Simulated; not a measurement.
# How Si3NiP4 absorbs and reflects light

Aim: the dielectric function of Si3NiP4, and the optical constants that follow from it.

Program: an electronic-structure code. Level of theory: DFT, PBEsol+U, plane-wave PAW, default files, scalar-relativistic, independent-particle optical response without local fields. Results are calculated unless marked as measured.

### 1. The structure

It takes space group I-42m (No. 121, tetragonal). The conventional cell has a = 5.160 Å, b = 5.160 Å, c = 10.350 Å, α = 90.00°, β = 90.00°, γ = 90.00°. Ni has 4 P at 2.16 Å nearest. P has 1 Ni at 2.16 Å and 3 Si at 2.24 to 2.28 Å nearest. Si has 4 P at 2.28 Å nearest. Si has 4 P at 2.24 Å nearest. Farther neighbours are not listed.

### 2. Ground state and bands

The self-consistent density comes first; it also tells whether there is a gap, which decides the occupations and the need for a Drude term.

This step: DFT, PBEsol+U, plane-wave PAW, default files, scalar-relativistic, ground state.

Contents of input.yaml:

```yaml
crystal:
  lattice:
    - [-2.5799, 2.5799, 5.175]
    - [2.5799, -2.5799, 5.175]
    - [2.5799, 2.5799, -5.175]
  atoms:
    - { symbol: Ni, position: [0.0, 0.0, 0.0], spin: 1.0 }
    - { symbol: P, position: [0.3614, 0.3614, 0.4856] }
    - { symbol: P, position: [0.1242, 0.6386, 0.0] }
    - { symbol: P, position: [0.8758, 0.8758, 0.5144] }
    - { symbol: P, position: [0.6386, 0.1242, 0.0] }
    - { symbol: Si, position: [0.75, 0.25, 0.5] }
    - { symbol: Si, position: [0.25, 0.75, 0.5] }
    - { symbol: Si, position: [0.5, 0.5, 0.0] }
magnetization:
  spin_polarized: true
kpoints:
  mp_grid: { grid: [6, 6, 6] }
  band_path:
    path:
      - [[0.0, 0.0, 0.0], [0.5, -0.5, 0.0], [0.5, -0.5, 0.12426678], [0.31213339, -0.31213339, 0.31213339], [0.0, 0.0, 0.0], [0.5, 0.5, -0.5], [0.68786661, 0.31213339, -0.31213339], [0.5, 0.0, 0.0], [0.75, -0.25, -0.25], [0.87573322, 0.12426678, -0.5], [0.5, 0.5, -0.5]]
      - [[0.5, -0.5, 0.0], [0.75, -0.25, -0.25]]
    npoints: 6
scf:
  occupations: { method: fermi_dirac, width: 0.05 }
  n_extra_bands: 13
hamiltonian:
  xc: pbesol
  pseudopotentials: { kind: paw }
  hubbard: [{ species: Ni, l: d, u_eff: 6.2 }]
output:
  forces: true
  stress: true
  populations: true
  write_bands: true
  write_density: true
  write_potential: true
  elf: true
  volumetric_format: npy
```

Launch:

```bash
> dft run input.yaml --threads 8 --pin off --max-ram 16384MiB --backend cpu --events-out ev --progress --plain --runs-dir out
```

Numbers of over 12 decimals in the logs are rounded to 6 here.

Log:

```text
Ni: projections on atomic orbitals take those of the free atom [Ne] 3s2 3p6 3d8 4s2, of charge +0.00 (hamiltonian.pseudopotentials.projection_atoms); the dataset's partial waves leave at most 1.6e-6 of an orbital's norm unspanned inside its sphere
P: projections on atomic orbitals take those of the free atom [Ne] 3s2 3p3, of charge +0.00 (hamiltonian.pseudopotentials.projection_atoms); the dataset's partial waves leave at most 1.0e-7 of an orbital's norm unspanned inside its sphere
Si: projections on atomic orbitals take those of the free atom [Ne] 3s2 3p2, of charge +0.00 (hamiltonian.pseudopotentials.projection_atoms); the dataset's partial waves leave at most 6.1e-8 of an orbital's norm unspanned inside its sphere
scf.n_extra_bands = 13 over 25 filled bands (N_el = 50.0): the run solves 38 bands
Engine: dft, aarch64-unknown-linux-gnu
Pseudopotentials: kind: paw
Pseudopotential: Ni, paw, valence charge 18, recommended cutoff 420 eV (normal), Ni.paw
Pseudopotential: P, paw, valence charge 5, recommended cutoff 420 eV (normal), P.paw
Pseudopotential: Si, paw, valence charge 4, recommended cutoff 420 eV (normal), Si.paw
Functional definition: PBEsol
  exchange = pbesol_x
  correlation = pbesol_c
Crystal: 8 atoms, lattice volume = 137.777 Å³
Basis set: ecut = 420 eV, 2705 PW (Γ), exchange–correlation on 90×90×90 points (8 copies of the dense FFT grid, shifted against one another)
Bands: 38, of which v1, the nominal top of the filled ones, is band 25 counted from 1 (24 counted from 0)
Symmetry: 8 space group operations
Space group: I-42m (ITA 121), of the structure as read, at distance tolerance 5.2e-5 Å
Magnetic group: BNS 121.327 (UNI 987), of the structure as read, at distance tolerance 5.2e-5 Å
k-points: 30 of 216 (time reversal used)
Non-local potential: Ni, projectors of the file, l = 0: 3, l = 1: 2, l = 2: 3, l = 3: 1
Non-local potential: P, projectors of the file, l = 0: 2, l = 1: 2, l = 2: 2
Non-local potential: Si, projectors of the file, l = 0: 2, l = 1: 2, l = 2: 2
PAW form: soft (Blöchl's): semilocal exchange-correlation on the pseudo side does not see the compensation charge
PAW frozen core: Ni, regenerated for the run's functional, and the local potential with it (the file was generated under x = pbe(κ = 0.804, μ = 0.219515), c = pbe(β = 0.066725))
PAW frozen core: P, regenerated for the run's functional, and the local potential with it (the file was generated under x = pbe(κ = 0.804, μ = 0.219515), c = pbe(β = 0.066725))
PAW frozen core: Si, regenerated for the run's functional, and the local potential with it (the file was generated under x = pbe(κ = 0.804, μ = 0.219515), c = pbe(β = 0.066725))
PAW one-centre angular grid: Ni, 590 points (default); XC on 64 Gauss nodes
PAW one-centre angular grid: P, 110 points (default); XC on 64 Gauss nodes
PAW one-centre angular grid: Si, 110 points (default); XC on 64 Gauss nodes
Initial density: superposition of atomic densities (chi_scale 0.1, normalization cell)
Starting moments: Σ|m| = 1 μB on 1 of 8 sites
Initial wavefunctions: pseudopotential atomic-orbital guess
Functional: x = pbesol(κ = 0.804, μ = 0.123457), c = pbesol(β = 0.046)
SCF iter   1: F=—  HF=-10632.583869 eV  |F-HF|=—  |Δ(HF+E_count)|=         —  Δρ=9.04e-2 (↑3.28e-2 ↓9.04e-2)  dr2=2.27e1  dr2_m=1.35e0  M=0.000 μB ∫|m|=0.256 μB  β_m=0.30  ethr=3.10e-3  ⟨swp⟩=9.2  Hψ=13112  notcnv=0  defer=15
preconditioner: auto → Resta (q_TF=auto, 2.304 Å⁻¹)  ε∞=5.1  [insulator: Δε(μ)=1.067 eV  Ē_g=10.185 eV  σ=0.050 eV  W_gap=1.00  n_scr=30 (ndim 8)  ℏωp=20.5 eV  f_vac=0.000  D(μ)=0.00/eV (n_scr^D=0)  ε∞_Penn≈5.1]
spin=Collinear: Resta preconditioning applied to the charge; magnetization (m = ρ↑ − ρ↓) channel mixes plain (no charge-response kernel on spin).
SCF iter   2: F=—  HF=-10630.144321 eV  |F-HF|=—  |Δ(HF+E_count)|=    2.44e0  Δρ=4.34e-2 (↑4.34e-2 ↓2.31e-2)  dr2=3.18e0  dr2_m=2.98e-1  M=0.001 μB ∫|m|=0.581 μB  β_m=0.30  ethr=3.10e-3  ⟨swp⟩=4.2  Hψ=5639  notcnv=0  defer=332
SCF iter   3: F=—  HF=-10629.685990 eV  |F-HF|=—  |Δ(HF+E_count)|=   4.58e-1  Δρ=3.30e-2 (↑1.45e-2 ↓3.30e-2)  dr2=3.09e0  dr2_m=3.51e-1  M=0.000 μB ∫|m|=0.326 μB  β_m=0.30  ethr=3.10e-3  ⟨swp⟩=2.5  Hψ=4828  notcnv=0  defer=254
SCF iter   4: F=—  HF=-10629.398581 eV  |F-HF|=—  |Δ(HF+E_count)|=   2.87e-1  Δρ=3.34e-2 (↑3.34e-2 ↓1.85e-2)  dr2=3.33e0  dr2_m=7.41e-2  M=0.018 μB ∫|m|=0.495 μB  β_m=0.30  ethr=3.10e-3  ⟨swp⟩=3.2  Hψ=4293  notcnv=0  defer=267
SCF iter   5: F=—  HF=-10629.206718 eV  |F-HF|=—  |Δ(HF+E_count)|=   1.92e-1  Δρ=1.86e-2 (↑3.49e-3 ↓1.86e-2)  dr2=3.21e-1  dr2_m=1.38e-1  M=0.001 μB ∫|m|=0.288 μB  β_m=0.30  ethr=3.10e-3  ⟨swp⟩=2.2  Hψ=3725  notcnv=0  defer=232
SCF iter   6: F=—  HF=-10629.203157 eV  |F-HF|=—  |Δ(HF+E_count)|=   3.56e-3  Δρ=8.97e-3 (↑7.24e-3 ↓8.97e-3)  dr2=5.39e-3  dr2_m=8.23e-2  M=0.001 μB ∫|m|=0.260 μB  β_m=0.30  ethr=6.41e-4  ⟨swp⟩=2.3  Hψ=3465  notcnv=0  defer=247
SCF iter   7: F=—  HF=-10629.221305 eV  |F-HF|=—  |Δ(HF+E_count)|=   1.81e-2  Δρ=8.92e-3 (↑4.84e-3 ↓8.92e-3)  dr2=2.23e-2  dr2_m=5.94e-2  M=0.001 μB ∫|m|=0.212 μB  β_m=0.30  ethr=1.08e-5  ⟨swp⟩=2.5  Hψ=3276  notcnv=0  defer=247
SCF iter   8: F=—  HF=-10629.230256 eV  |F-HF|=—  |Δ(HF+E_count)|=   8.95e-3  Δρ=5.92e-3 (↑5.92e-3 ↓5.29e-3)  dr2=2.88e-4  dr2_m=3.96e-2  M=0.001 μB ∫|m|=0.181 μB  β_m=0.30  ethr=1.08e-5  ⟨swp⟩=2.2  Hψ=3762  notcnv=0  defer=247
SCF iter   9: F=—  HF=-10629.236288 eV  |F-HF|=—  |Δ(HF+E_count)|=   6.03e-3  Δρ=5.49e-3 (↑3.98e-3 ↓5.49e-3)  dr2=2.90e-3  dr2_m=2.83e-2  M=0.000 μB ∫|m|=0.150 μB  β_m=0.30  ethr=5.76e-7  ⟨swp⟩=2.4  Hψ=3629  notcnv=0  defer=247
SCF iter  10: F=—  HF=-10629.239980 eV  |F-HF|=—  |Δ(HF+E_count)|=   3.69e-3  Δρ=4.17e-3 (↑3.70e-3 ↓4.17e-3)  dr2=3.07e-4  dr2_m=1.96e-2  M=0.000 μB ∫|m|=0.125 μB  β_m=0.30  ethr=5.76e-7  ⟨swp⟩=2.1  Hψ=3098  notcnv=0  defer=247
[...]
spin-set hold released at iteration 10 (site moments contracting): the magnetisation degrees of freedom join the quasi-Newton model from the next iteration; the mixer history was flushed
[...]
SCF iter  16: F=—  HF=-10629.247580 eV  |F-HF|=—  |Δ(HF+E_count)|=   8.16e-8  Δρ=1.11e-5 (↑9.61e-6 ↓1.11e-5)  dr2=4.27e-7  dr2_m=2.15e-9  M=0.000 μB ∫|m|=0.000 μB  β_m=0.96  ethr=2.00e-10  ⟨swp⟩=19.4  Hψ=19841  notcnv=0
iter 17 did not close the SCF: its close was put off for a magnetic moment that had not settled (scf_convergence_deferred on its scf_iter line)
SCF iter  17: F=-10629.247580 eV  HF=-10629.247580 eV  |F-HF|=2.04e-9  |Δ(HF+E_count)|=   4.20e-8  Δρ=1.08e-6 (↑1.08e-6 ↓5.74e-7)  dr2=2.90e-9  dr2_m=1.24e-10  M=0.000 μB ∫|m|=0.000 μB  β_m=0.98  ethr=2.00e-10  ⟨swp⟩=7.2  Hψ=13552  notcnv=0
SCF iter  18: F=-10629.247580 eV  HF=-10629.247580 eV  |F-HF|=7.82e-11  |Δ(HF+E_count)|=  3.64e-11  Δρ=1.64e-7 (↑1.64e-7 ↓1.32e-7)  dr2=9.33e-11  dr2_m=2.10e-12  M=0.000 μB ∫|m|=0.000 μB  ethr=5.79e-12  ⟨swp⟩=6.0  Hψ=10572  notcnv=0
SCF 1 converged in 18 iterations: F = -10629.247580 eV  dr2 = 9.33e-11
  greatest PAW one-centre occupation: 1.002 electrons in one spin orbital (limit 2), on the Ni atom at site 0 (counted from 0), in its partial waves of l = 1
Symmetry: 1 space group operations
k-points: 112 of 216 (time reversal used)
SCF iter   1: F=—  HF=-10632.576691 eV  |F-HF|=—  |Δ(HF+E_count)|=         —  Δρ=9.15e-2 (↑3.20e-2 ↓9.15e-2)  dr2=2.26e1  dr2_m=1.44e0  M=0.000 μB ∫|m|=0.258 μB  β_m=0.30  ethr=3.10e-3  ⟨swp⟩=9.1  Hψ=48587  notcnv=0  defer=58
preconditioner: auto → Resta (q_TF=auto, 2.304 Å⁻¹)  ε∞=5.1  [insulator: Δε(μ)=1.070 eV  Ē_g=10.185 eV  σ=0.050 eV  W_gap=1.00  n_scr=30 (ndim 8)  ℏωp=20.5 eV  f_vac=0.000  D(μ)=0.00/eV (n_scr^D=0)  ε∞_Penn≈5.1]
spin=Collinear: Resta preconditioning applied to the charge; magnetization (m = ρ↑ − ρ↓) channel mixes plain (no charge-response kernel on spin).
SCF iter   2: F=—  HF=-10630.143102 eV  |F-HF|=—  |Δ(HF+E_count)|=    2.43e0  Δρ=4.40e-2 (↑4.40e-2 ↓2.31e-2)  dr2=3.18e0  dr2_m=3.25e-1  M=0.001 μB ∫|m|=0.597 μB  β_m=0.30  ethr=3.10e-3  ⟨swp⟩=4.0  Hψ=20467  notcnv=0  defer=1390
SCF iter   3: F=—  HF=-10629.675345 eV  |F-HF|=—  |Δ(HF+E_count)|=   4.68e-1  Δρ=3.39e-2 (↑1.47e-2 ↓3.39e-2)  dr2=3.10e0  dr2_m=3.91e-1  M=0.000 μB ∫|m|=0.338 μB  β_m=0.25  ethr=3.10e-3  ⟨swp⟩=2.4  Hψ=17894  notcnv=0  defer=1068
SCF iter   4: F=—  HF=-10629.327302 eV  |F-HF|=—  |Δ(HF+E_count)|=   3.48e-1  Δρ=2.30e-2 (↑2.30e-2 ↓9.66e-3)  dr2=8.33e-1  dr2_m=7.00e-2  M=0.001 μB ∫|m|=0.290 μB  β_m=0.59  ethr=3.10e-3  ⟨swp⟩=2.8  Hψ=13364  notcnv=0  defer=1124
SCF iter   5: F=—  HF=-10629.249838 eV  |F-HF|=—  |Δ(HF+E_count)|=   7.75e-2  Δρ=8.20e-3 (↑8.20e-3 ↓1.79e-3)  dr2=7.77e-2  dr2_m=1.64e-2  M=0.000 μB ∫|m|=0.114 μB  β_m=0.74  ethr=1.67e-3  ⟨swp⟩=2.0  Hψ=11363  notcnv=0  defer=1120
SCF iter   6: F=—  HF=-10629.248243 eV  |F-HF|=—  |Δ(HF+E_count)|=   1.60e-3  Δρ=2.18e-3 (↑2.18e-3 ↓8.77e-4)  dr2=1.22e-2  dr2_m=6.23e-4  M=0.000 μB ∫|m|=0.024 μB  β_m=0.87  ethr=1.55e-4  ⟨swp⟩=2.4  Hψ=12475  notcnv=0  defer=1092
an SCF from ferromagnetic starting moments (1.00, 0.00, 0.00, 0.00, 0.00, 0.00, 0.00, 0.00 Bohr magnetons, atom by atom) was given up at its iteration 6, no further under the state that the run had reached than its residuals left open, since its moments had collapsed: that state stands; the SCF set out from the atoms and, under a Hubbard term, can stand on another filling of the shells than the run's state, so that by this SCF it is not known whether that order lies lower
WARN: the starting moments were not kept: the SCF closed with an absolute magnetisation of 3.6e-6 μB, where they sum to 1 μB in size (1 site). That is at most 0.1 of that sum. Measured as dr2_m measures the in/out step, that magnetisation stands 1.3e-12 eV from none, at or under the dr2_threshold of 1.0e-7 eV: it is no larger than a step whose dr2_m would equal this threshold. The system may hold no moment; this SCF  [...]
NSCF: frozen V_eff on 68 k-points
SCF converged after 18 iterations
Magnetization: 0.0000 μB (25.0000 up, 25.0000 down)
Absolute magnetization: 0.0000 μB (∫|ρ↑−ρ↓|, with the PAW one-centre terms)
Spin contamination: 0.0000 ħ² per cell (⟨S²⟩ above its minimum at these occupations)
Per-site moments (μB) at R_I (Å): [(5.483068996613534e-7, 0.889107), (1.8048579265862326e-7, 0.889107), (1.8048579272001994e-7, 0.889107), (1.804857927488925e-7, 0.889107), (1.8048579269754617e-7, 0.889107), (-2.389782239850024e-7, 0.938859), (-2.389782240563136e-7, 0.938859), (-2.3441367683075375e-7, 0.925065)]
Free energy (F): -10629.247580 eV
Harris-Foulkes:  -10629.247580 eV  (|F-HF|=7.82e-11)
Internal energy: -10629.247299 eV  (E = F + TS)
E sigma→0 (E₀):  -10629.247439 eV
Entropy (-TS):   -0.000281 eV (-0.035 meV/atom)
Fermi energy:    8.715853 eV
--- Per-component energies (eV) ---
  E_band       = -379.454218
  E_kinetic    = 699.194287
  E_local      = -6251.777839  (includes V_loc(G=0)·N_el)
  E_nonlocal   = 857.412750
  E_hartree    = 2706.395835
  E_xc         = -496.892220
  E_vxc        = -498.364562  (∫ρ·V_xc dr)
  E_hubbard    = 2.415580  (on-site DFT+U / exact-exchange correction)
  E_vhub       = -23.523478  (the Hubbard potential's part of the band-sum identity)
  E_paw        = -5315.717624  (= ΣΔE_a)
  E_vpaw       = -575.188485  (= ΣTr[D̂ρ^β])
  E_aug_tail   = 0.000485  (compensation charges beyond the density's cutoff)
  E_ewald      = -2830.754907
  E_core_change = 0.476355  (= ΣΔE_core)
  E_smearing   = -0.000281  (= −TS)
  E_closure    = -0.000000  (closes the sum)
  Σ components = -10629.247580   (vs F -10629.247580, Δ=0.00e0)
--- Forces (eV/Å), atoms counted from 1 ---
  atom   1  Ni     0.00000000    -0.00000000     0.00000000
  atom   2  P     -0.13680743    -0.13680743    -0.02298401
  atom   3  P      0.13680743    -0.13680743     0.02298401
  atom   4  P      0.13680743     0.13680743    -0.02298401
  atom   5  P     -0.13680743     0.13680743     0.02298401
  atom   6  Si     0.00000000     0.00000000    -0.00000000
  atom   7  Si     0.00000000     0.00000000    -0.00000000
  atom   8  Si     0.00000000    -0.00000000    -0.00000000
  max |Σ_I F_I| component: 2.21e-16 eV/Å
--- Stress (GPa, compression-positive) ---
       -0.115597      -0.000000      -0.000000
       -0.000000      -0.115597       0.000000
       -0.000000       0.000000      -0.269673
  P = ⅓ Tr σ = -0.1670 GPa (-1.670 kbar)
--- Band table (eV; the first three rows and the last of 60) ---
  k-point 0 ↑: bands = [... 21 lower, 6.1435, 8.2095, 8.4966, 8.4966, 9.0839, 9.3567, 10.8766, 10.8766, ... 9 higher]
  k-point 1 ↑: bands = [... 21 lower, 6.2625, 7.2358, 7.6813, 8.4447, 9.2612, 10.7930, 10.8905, 11.1059, ... 9 higher]
  k-point 2 ↑: bands = [... 21 lower, 6.4575, 7.0037, 7.4266, 8.3504, 9.7057, 10.3235, 10.8414, 11.1969, ... 9 higher]
  k-point 29 ↓: bands = [... 21 lower, 5.5628, 7.3802, 7.4812, 7.4812, 8.9460, 9.0159, 9.0159, 9.2128, ... 9 higher]
Occupation matrices written to <dir>
--- Löwdin populations: 8 sites ---
  site symbol       q [e]    m [muB]
     0     Ni     17.7300     0.0000
     1      P      5.0930     0.0000
     2      P      5.0930     0.0000
     3      P      5.0930     0.0000
     4      P      5.0930     0.0000
     5     Si      3.6898    -0.0000
     6     Si      3.6898    -0.0000
     7     Si      3.6914    -0.0000
  spilling = 0.016537 (of n_electrons = 50.000000)
```

Elapsed: 30 s, on 8 threads of Arm Neoverse V1, shared host; peak memory 1.4 GiB.

Numbers from this step:

* free energy: -10629.2476 eV
* Fermi energy: 8.716 eV
* gap by band count: 0.4493 eV
* electrons: 50
* symmetry operations: 8
* pressure: -0.1670 GPa
* volume: 137.8 Å³
* gap on the path: 0.4493 eV

There is a gap, 0.45 eV on the path, so no carriers' term is needed. The cell is left with a pressure of -0.2 GPa and forces up to 0.19 eV/Å, as it stands unrelaxed at this level.

Both spins together. Electronic bands along the path, in eV, zero at the Fermi level; v1 is the highest filled band, c1 the lowest empty one:

```
    point     v4     v3     v2     v1    c1    c2    c3    c4
        Γ  -0.22  -0.22  -0.22  -0.22  0.37  0.37  0.64  0.64
  halfway  -1.40  -1.40  -0.32  -0.32  0.74  0.74  2.01  2.01
        X  -0.57  -0.57  -0.52  -0.52  0.61  0.61  1.33  1.33
  halfway  -0.62  -0.62  -0.61  -0.61  0.68  0.68  1.63  1.63
        Y  -0.91  -0.91  -0.74  -0.74  0.92  0.92  1.89  1.89
  halfway  -1.24  -1.24  -1.05  -1.05  1.23  1.23  1.65  1.65
        S  -1.18  -1.18  -1.07  -1.07  0.45  0.45  1.89  1.89
  halfway  -1.23  -1.23  -1.05  -1.05  1.35  1.35  1.78  1.78
        Γ  -0.22  -0.22  -0.22  -0.22  0.37  0.37  0.64  0.64
  halfway  -0.97  -0.97  -0.97  -0.97  0.24  0.24  1.02  1.02
        Z  -1.24  -1.24  -1.24  -1.24  0.23  0.23  0.30  0.30
  halfway  -1.32  -1.32  -1.29  -1.29  0.26  0.26  0.95  0.95
       S1  -1.18  -1.18  -1.07  -1.07  0.45  0.45  1.89  1.89
  halfway  -1.54  -1.54  -0.87  -0.87  0.93  0.93  1.96  1.96
        N  -1.76  -1.76  -1.03  -1.03  1.71  1.71  1.92  1.92
  halfway  -1.20  -1.20  -1.17  -1.17  1.62  1.62  1.72  1.72
        P  -0.65  -0.65  -0.65  -0.65  1.25  1.25  1.25  1.25
  halfway  -0.72  -0.72  -0.62  -0.62  0.85  0.85  1.63  1.63
       Y1  -0.91  -0.91  -0.74  -0.74  0.92  0.92  1.89  1.89
  halfway  -1.49  -1.49  -1.17  -1.17  0.85  0.85  0.95  0.95
        Z  -1.24  -1.24  -1.24  -1.24  0.23  0.23  0.30  0.30
jump to X  -0.57  -0.57  -0.52  -0.52  0.61  0.61  1.33  1.33
  halfway  -0.61  -0.61  -0.60  -0.60  0.89  0.89  1.33  1.33
        P  -0.65  -0.65  -0.65  -0.65  1.25  1.25  1.25  1.25
```

ELF in the ac plane of the conventional cell at fractional y = 0.000, with atoms of Ni and Si within 0.2 Å of it. It is the smooth field of the valence electrons, not physical close to the nuclei.

Ten even steps from '0' (0.02) to '9' (0.74), each cell a mean:
```
64233100023235
32355210146423
23677533467743
23568876887643
01258864786311
00147644475200
00158744686300
11369976998421
34667765777654
78875321346887
58963100025896
44752000013753
45852000014774
68973100125897
67766533456776
23568876897542
01369965897410
00147644476200
00147644575200
12358976897421
24677765677653
23576422357632
43244200135323
74233100023236
```

Electrostatic potential energy in the ac plane of the conventional cell at fractional y = 0.000, with atoms of Ni and Si within 0.2 Å of it. With pseudopotentials it is smooth inside the atoms' cores, unlike the true potential.

Values in eV, 24 rows by 14 columns, each cell a mean:
```
-51 -35  -3  10  11  12  12  12  12  12  11   5 -20 -47
-17  -5   7  10  10  11  11  11  11  11  10   8   1 -13
  9   9   9   9   9   9   9   9   9   9   9   9  10   9
 12  11  10   9   7   5   0  -1   3   6   8  10  11  12
 12  12  11   9   4  -9 -29 -34 -18   0   7  10  11  12
 12  12  11   9   0 -27 -51 -53 -41  -9   6  10  12  12
 12  12  11   9   2 -22 -47 -50 -35  -6   7  10  12  12
 12  11  11   9   6  -2 -15 -18  -7   3   8  10  11  11
  9  10  10   9   8   7   5   5   6   8   9   9  10   9
  0   3   7   8   9  10  10  10  10   9   9   8   5   1
-34 -18   0   7  10  11  11  11  11  10   9   4  -9 -29
-53 -40  -9   6  10  11  12  12  12  11   8   0 -26 -51
-50 -34  -6   6  10  11  12  12  11  11   8   1 -21 -46
-19  -8   3   8  10  10  11  11  11  10   9   6  -2 -15
  5   7   8   9   9   9   9   9   9   9   9   8   7   6
 11  10  10   9   8   5   0  -1   3   7   9  10  10  11
 12  12  11   9   5  -9 -29 -34 -18   0   8  10  11  12
 12  12  11   9   0 -27 -51 -53 -41  -9   6  10  12  12
 12  12  11   9   1 -22 -47 -50 -35  -6   7  10  12  12
 12  12  11   9   6  -2 -15 -18  -8   3   8  10  11  12
 11  11  10   9   8   7   5   5   6   8   9   9  11  11
  4   7   9   9   9  10  10  10  10  10   9   9   8   5
-34 -17   3  10  11  11  11  11  11  11  10   8  -7 -29
-54 -41  -6   9  12  12  12  12  12  12  11   4 -26 -52
```

[end of part 1 of 2]

[Logs are printed without paths, hosts, clocks, repeated set-up lines and the standing remarks that a program may print on its own settings, such as how far it seeks lower states.]

[Hosts, paths, dates, database ids (printed as entryN), source tags and the programs' standing remarks are cut or masked in the printed files.]
